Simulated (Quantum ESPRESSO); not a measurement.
**ZrO2 (Fm-3m): a volume series of phonon spectra**

Wanted: mode Grüneisen parameters of ZrO2 and a free-energy fit over volumes.

Method: DFT PBE, scalar-relativistic, plane waves, GBRV ultrasoft pseudopotentials, in Quantum ESPRESSO 7.5.

The database entry behind the starting cell differs from later determinations by our own check (about 0.5 % short), so it need not match the best structure at ambient conditions.

### Step 1. Starting point

Symmetry: Fm-3m, No. 225, cubic system. Conventional cell: a = 5.070 Å, b = 5.070 Å, c = 5.070 Å, α = 90.00°, β = 90.00°, γ = 90.00°. Nearest to Zr lie 8 O at 2.20 Å. O has 4 Zr at 2.20 Å nearest. Farther neighbours and most contacts between anions are not listed.

### Step 2. A first coarse run

Before spending time, one coarse run tells the gap and the pressure of the starting cell.

Input file probe.in:

```
&CONTROL
  calculation = 'scf'
  prefix      = 'x'
  outdir      = './tmp'
  pseudo_dir  = './pseudo'
  tprnfor     = .true.
  tstress     = .true.
  verbosity   = 'high'
/
&SYSTEM
  ibrav       = 0
  nat         = 3
  ntyp        = 2
  ecutwfc     = 45.0
  ecutrho     = 270.0
  occupations = 'smearing'
  smearing    = 'gaussian'
  degauss     = 0.01
/
&ELECTRONS
  conv_thr         = 1.0d-07
  mixing_beta      = 0.7
  electron_maxstep = 100
/
ATOMIC_SPECIES
 Zr     91.2240  Zr.upf
 O      15.9990  O.upf
CELL_PARAMETERS angstrom
     0.000000000    2.535000000    2.535000000
     2.535000000    0.000000000    2.535000000
     2.535000000    2.535000000    0.000000000
ATOMIC_POSITIONS crystal
 Zr     0.000000000   0.000000000   0.000000000
 O      0.250000000   0.250000000   0.250000000
 O      0.750000000   0.750000000   0.750000000
K_POINTS automatic
 6 6 6 0 0 0
```

Run with:

```sh
$ OMP_NUM_THREADS=1 mpirun -n 8 pw.x -nk 8 -in probe.in > probe.out
```

Log:

```text
Program PWSCF v.7.5

     This program is part of the open-source Quantum ESPRESSO suite
     for quantum simulation of materials; please cite
         "P. Giannozzi et al., J. Phys.:Condens. Matter 21 395502 (2009);
         "P. Giannozzi et al., J. Phys.:Condens. Matter 29 465901 (2017);
         "P. Giannozzi et al., J. Chem. Phys. 152 154105 (2020);
     in publications or presentations arising from this work. More details at

     Message from routine setup:
     using ibrav=0 with symmetry is DISCOURAGED, use correct ibrav instead

     G-vector sticks info
     --------------------
     sticks:   dense  smooth     PW     G-vecs:    dense   smooth      PW
     Sum         847     571    187                16457     8873    1591

     Using Slab Decomposition

     bravais-lattice index     =            0
     lattice parameter (alat)  =       6.7747  a.u.
     unit-cell volume          =     219.8672 (a.u.)^3
     number of atoms/cell      =            3
     number of atomic types    =            2
     number of electrons       =        24.00
     number of Kohn-Sham states=           16
     kinetic-energy cutoff     =      45.0000  Ry
     charge density cutoff     =     270.0000  Ry
     scf convergence threshold =      1.0E-07
     mixing beta               =       0.7000
     number of iterations used =            8  plain     mixing
     Exchange-correlation= SLA  PW   PBE  PBE
                           (   1   4   3   4   0   0   0)

     celldm(1)=   6.774727  celldm(2)=   0.000000  celldm(3)=   0.000000
     celldm(4)=   0.000000  celldm(5)=   0.000000  celldm(6)=   0.000000

     crystal axes: (cart. coord. in units of alat)
               a(1) = (   0.000000   0.707107   0.707107 )
               a(2) = (   0.707107   0.000000   0.707107 )
               a(3) = (   0.707107   0.707107   0.000000 )

     reciprocal axes: (cart. coord. in units 2 pi/alat)
               b(1) = ( -0.707107  0.707107  0.707107 )
               b(2) = (  0.707107 -0.707107  0.707107 )
               b(3) = (  0.707107  0.707107 -0.707107 )

     PseudoPot. # 1 for Zr read from file:
     ./pseudo/Zr.upf
     Pseudo is Ultrasoft + core correction, Zval = 12.0
     Using radial grid of  887 points,  6 beta functions with:
                l(1) =   0
                l(2) =   0
                l(3) =   1
                l(4) =   1
                l(5) =   2
                l(6) =   2
     Q(r) pseudized with  6 coefficients,  rinner =    1.200   1.200   1.200
                                                       1.200   1.200

     PseudoPot. # 2 for O  read from file:
     ./pseudo/O.upf
     Pseudo is Ultrasoft + core correction, Zval =  6.0
     Using radial grid of  737 points,  5 beta functions with:
                l(1) =   0
                l(2) =   0
                l(3) =   1
                l(4) =   1
                l(5) =   2
     Q(r) pseudized with  8 coefficients,  rinner =    0.900   0.900   0.900
                                                       0.900   0.900

     atomic species   valence    mass     pseudopotential
     Zr               12.00    91.22400     Zr( 1.00)
     O                 6.00    15.99900     O ( 1.00)

     48 Sym. Ops., with inversion, found

                                    s                        frac. trans.

      isym =  1     identity

 cryst.   s( 1) = (     1          0          0      )
                  (     0          1          0      )
                  (     0          0          1      )

 cart.    s( 1) = (  1.0000000 -0.0000000  0.0000000 )
                  ( -0.0000000  1.0000000  0.0000000 )
                  ( -0.0000000  0.0000000  1.0000000 )

      isym =  2     180 deg rotation - cart. axis [0,0,1]

 cryst.   s( 2) = (     0          1         -1      )
                  (     1          0         -1      )
                  (     0          0         -1      )

 cart.    s( 2) = ( -1.0000000  0.0000000  0.0000000 )
                  (  0.0000000 -1.0000000  0.0000000 )
                  (  0.0000000 -0.0000000  1.0000000 )

      isym =  3     180 deg rotation - cart. axis [0,1,0]

 cryst.   s( 3) = (     0         -1          1      )
                  (     0         -1          0      )
                  (     1         -1          0      )

 cart.    s( 3) = ( -1.0000000 -0.0000000 -0.0000000 )
                  (  0.0000000  1.0000000 -0.0000000 )
                  (  0.0000000  0.0000000 -1.0000000 )

      isym =  4     180 deg rotation - cart. axis [1,0,0]

 cryst.   s( 4) = (    -1          0          0      )
                  (    -1          0          1      )
                  (    -1          1          0      )

 cart.    s( 4) = (  1.0000000  0.0000000 -0.0000000 )
                  ( -0.0000000 -1.0000000 -0.0000000 )
                  ( -0.0000000 -0.0000000 -1.0000000 )

      isym =  5     180 deg rotation - cart. axis [1,1,0]

 cryst.   s( 5) = (    -1          0          1      )
[...]
cart.    s( 5) = ( -0.0000000  1.0000000 -0.0000000 )
[...]
isym =  6     180 deg rotation - cart. axis [1,-1,0]

 cryst.   s( 6) = (     0         -1          0      )
[...]
cart.    s( 6) = (  0.0000000 -1.0000000 -0.0000000 )
[...]
isym =  7      90 deg rotation - cart. axis [0,0,-1]

 cryst.   s( 7) = (     0          1          0      )
[...]
cart.    s( 7) = (  0.0000000  1.0000000  0.0000000 )
[...]
isym =  8      90 deg rotation - cart. axis [0,0,1]

 cryst.   s( 8) = (     1          0         -1      )
[...]
cart.    s( 8) = ( -0.0000000 -1.0000000  0.0000000 )
[...]
isym =  9     180 deg rotation - cart. axis [1,0,1]

 cryst.   s( 9) = (    -1          1          0      )
[...]
cart.    s( 9) = (  0.0000000  0.0000000  1.0000000 )
[...]
isym = 10     180 deg rotation - cart. axis [-1,0,1]

 cryst.   s(10) = (     0          0         -1      )
[...]
cart.    s(10) = ( -0.0000000  0.0000000 -1.0000000 )
[...]
isym = 11      90 deg rotation - cart. axis [0,1,0]

 cryst.   s(11) = (     0          0          1      )
[...]
cart.    s(11) = ( -0.0000000 -0.0000000  1.0000000 )
[...]
isym = 12      90 deg rotation - cart. axis [0,-1,0]

 cryst.   s(12) = (     1         -1          0      )
[...]
cart.    s(12) = (  0.0000000 -0.0000000 -1.0000000 )
[...]
1.0000   1.0000   1.0000   1.0000   0.0000   0.0000   0.0000   0.0000

          k =-0.3536-0.3536 0.3536 (  1104 PWs)   bands (ev):

   -35.5459 -14.1360 -13.4902 -13.4902  -4.8033  -3.5050   8.1718   8.1718
     9.8947   9.9593  10.7924  10.7924  16.4920  16.4920  18.6497  21.0360

     occupation numbers
     1.0000   1.0000   1.0000   1.0000   1.0000   1.0000   1.0000   1.0000
     1.0000   1.0000   1.0000   1.0000   0.0000   0.0000   0.0000   0.0000

          k = 0.2357 0.0000-0.0000 (  1130 PWs)   bands (ev):

[...]
occupation numbers
[...]
k = 0.3536 0.1179-0.1179 (  1115 PWs)   bands (ev):

[...]
occupation numbers
[...]
k =-0.2357-0.4714 0.4714 (  1115 PWs)   bands (ev):

[...]
occupation numbers
[...]
k =-0.1179-0.3536 0.3536 (  1126 PWs)   bands (ev):

[...]
occupation numbers
[...]
k = 0.0000-0.2357 0.2357 (  1127 PWs)   bands (ev):

[...]
occupation numbers
[...]
k = 0.4714 0.0000-0.0000 (  1118 PWs)   bands (ev):

[...]
occupation numbers
[...]
k =-0.1179-0.5893 0.5893 (  1114 PWs)   bands (ev):

[...]
occupation numbers
[...]
k =-0.0000-0.4714 0.4714 (  1125 PWs)   bands (ev):

[...]
occupation numbers
[...]
k =-0.7071 0.0000 0.0000 (  1106 PWs)   bands (ev):

[...]
occupation numbers
[...]
k =-0.2357-0.4714 0.7071 (  1124 PWs)   bands (ev):

[...]
occupation numbers
[...]
k =-0.1179-0.3536 0.5893 (  1120 PWs)   bands (ev):

   -35.5335 -13.9806 -13.8102 -13.5622  -4.1857  -3.8649   7.7195   8.0931
     9.4337  10.2186  11.3111  11.6816  16.7367  17.0160  18.7787  19.4168

     occupation numbers
     1.0000   1.0000   1.0000   1.0000   1.0000   1.0000   1.0000   1.0000
     1.0000   1.0000   1.0000   1.0000   0.0000   0.0000   0.0000   0.0000

          k =-0.7071 0.2357 0.0000 (  1126 PWs)   bands (ev):

   -35.5293 -14.0543 -13.7589 -13.6036  -4.1905  -3.7792   7.0454   8.4275
     9.6496  10.4681  11.0153  12.2937  16.7194  17.1988  18.5827  19.2350

     occupation numbers
     1.0000   1.0000   1.0000   1.0000   1.0000   1.0000   1.0000   1.0000
     1.0000   1.0000   1.0000   1.0000   0.0000   0.0000   0.0000   0.0000

     the Fermi energy is    13.9009 ev

!    total energy              =    -164.20090595 Ry
     estimated scf accuracy    <       0.00000008 Ry
     smearing contrib. (-TS)   =      -0.00000000 Ry
     internal energy E=F+TS    =    -164.20090595 Ry

     The total energy is F=E-TS. E is the sum of the following terms:
     one-electron contribution =     -22.91118106 Ry
     hartree contribution      =      27.00042672 Ry
     xc contribution           =     -32.62993373 Ry
     ewald contribution        =    -135.66021789 Ry

     convergence has been achieved in   8 iterations

     negative rho (up, down):  6.571E-02 0.000E+00

     Forces acting on atoms (cartesian axes, Ry/au):

     atom    1 type  1   force =    -0.00000000   -0.00000000    0.00000000
     atom    2 type  2   force =    -0.00000000    0.00000000    0.00000000
     atom    3 type  2   force =     0.00000000   -0.00000000   -0.00000000
     The non-local contrib.  to forces
     atom    1 type  1   force =     0.00000000    0.00000000   -0.00000000
     atom    2 type  2   force =     0.00000000   -0.00000000   -0.00000000
     atom    3 type  2   force =    -0.00000000   -0.00000000    0.00000000
     The ionic contribution  to forces
     atom    1 type  1   force =     0.00000000    0.00000000    0.00000000
     atom    2 type  2   force =     0.00000000    0.00000000    0.00000000
     atom    3 type  2   force =    -0.00000000    0.00000000    0.00000000
     The local contribution  to forces
     atom    1 type  1   force =     0.00000000    0.00000000    0.00000000
     atom    2 type  2   force =    -0.00000000   -0.00000000   -0.00000000
     atom    3 type  2   force =    -0.00000000   -0.00000000   -0.00000000
     The core correction contribution to forces
     atom    1 type  1   force =    -0.00000000   -0.00000000    0.00000000
     atom    2 type  2   force =    -0.00000000   -0.00000000   -0.00000000
     atom    3 type  2   force =    -0.00000000   -0.00000000   -0.00000000
     The Hubbard contrib.    to forces
     atom    1 type  1   force =     0.00000000    0.00000000    0.00000000
     atom    2 type  2   force =     0.00000000    0.00000000    0.00000000
     atom    3 type  2   force =     0.00000000    0.00000000    0.00000000
     The SCF correction term to forces
     atom    1 type  1   force =     0.00000000   -0.00000000   -0.00000000
     atom    2 type  2   force =     0.00000000    0.00000000    0.00000000
     atom    3 type  2   force =    -0.00000000   -0.00000000   -0.00000000

     Total force =     0.000000     Total SCF correction =     0.000000

     Computing stress (Cartesian axis) and pressure

     negative rho (up, down):  6.571E-02 0.000E+00
          total   stress  (Ry/bohr**3)                   (kbar)     P=       67.91
   0.00046166   0.00000000  -0.00000000           67.91        0.00       -0.00
  -0.00000000   0.00046166   0.00000000           -0.00       67.91        0.00
  -0.00000000  -0.00000000   0.00046166           -0.00       -0.00       67.91

     kinetic stress (kbar)  25776.28      0.00      0.00
                                0.00  25776.28      0.00
                                0.00      0.00  25776.28

     local   stress (kbar)  -6260.15     -0.00     -0.00
                               -0.00  -6260.15     -0.00
                               -0.00     -0.00  -6260.15

     nonloc. stress (kbar)  11241.70     -0.00     -0.00
                               -0.00  11241.70     -0.00
                               -0.00     -0.00  11241.70

     hartree stress (kbar)   6021.66      0.00      0.00
                                0.00   6021.66      0.00
                                0.00      0.00   6021.66

     exc-cor stress (kbar)  -1870.66     -0.00      0.00
                               -0.00  -1870.66      0.00
                                0.00      0.00  -1870.66

     corecor stress (kbar)  -4585.84     -0.00     -0.00
                               -0.00  -4585.84     -0.00
                               -0.00     -0.00  -4585.84

     ewald   stress (kbar) -30255.09      0.00     -0.00
                                0.00 -30255.09      0.00
                               -0.00      0.00 -30255.09

     hubbard stress (kbar)      0.00      0.00      0.00
                                0.00      0.00      0.00
                                0.00      0.00      0.00

     DFT-D   stress (kbar)      0.00      0.00      0.00
[...]
XDM     stress (kbar)      0.00      0.00      0.00
[...]
dft-nl  stress (kbar)      0.00      0.00      0.00
                                0.00      0.00      0.00
                                0.00      0.00      0.00

     TS-vdW  stress (kbar)      0.00      0.00      0.00
                                0.00      0.00      0.00
                                0.00      0.00      0.00

     MDB     stress (kbar)      0.00      0.00      0.00
                                0.00      0.00      0.00
                                0.00      0.00      0.00

     3D-RISM stress (kbar)      0.00      0.00      0.00
                                0.00      0.00      0.00
                                0.00      0.00      0.00

     Writing all to output data dir ./tmp/x.save/ :
     XML data file, charge density, pseudopotentials, collected wavefunctions

   JOB DONE.
```

It took 1.8 s on 8 MPI ranks of Arm Neoverse V2, shared host; 13 s of CPU time.

A gap read on the k-mesh alone can miss the band edges.

This step gave:

```yaml
volume_per_atom: 10.86 Å³
pressure: 6.791 GPa
gap_on_the_k_mesh: 3.397 eV
```

The start is under 6.8 GPa at this level and looks like an insulator or semiconductor on this mesh.

(Continued in part 2 of 8.)

[Logs are printed without paths, hosts, clocks, repeated set-up lines and the standing remarks that a program may print on its own settings, such as how far it seeks lower states.]

[Hosts, paths, dates, database ids (printed as entryN), source tags and the programs' standing remarks are cut or masked in the printed files.]

[A step with changed settings may run another functional than the one named; its input shows which.]

[Of the runs on displaced cells, only some may be shown.]
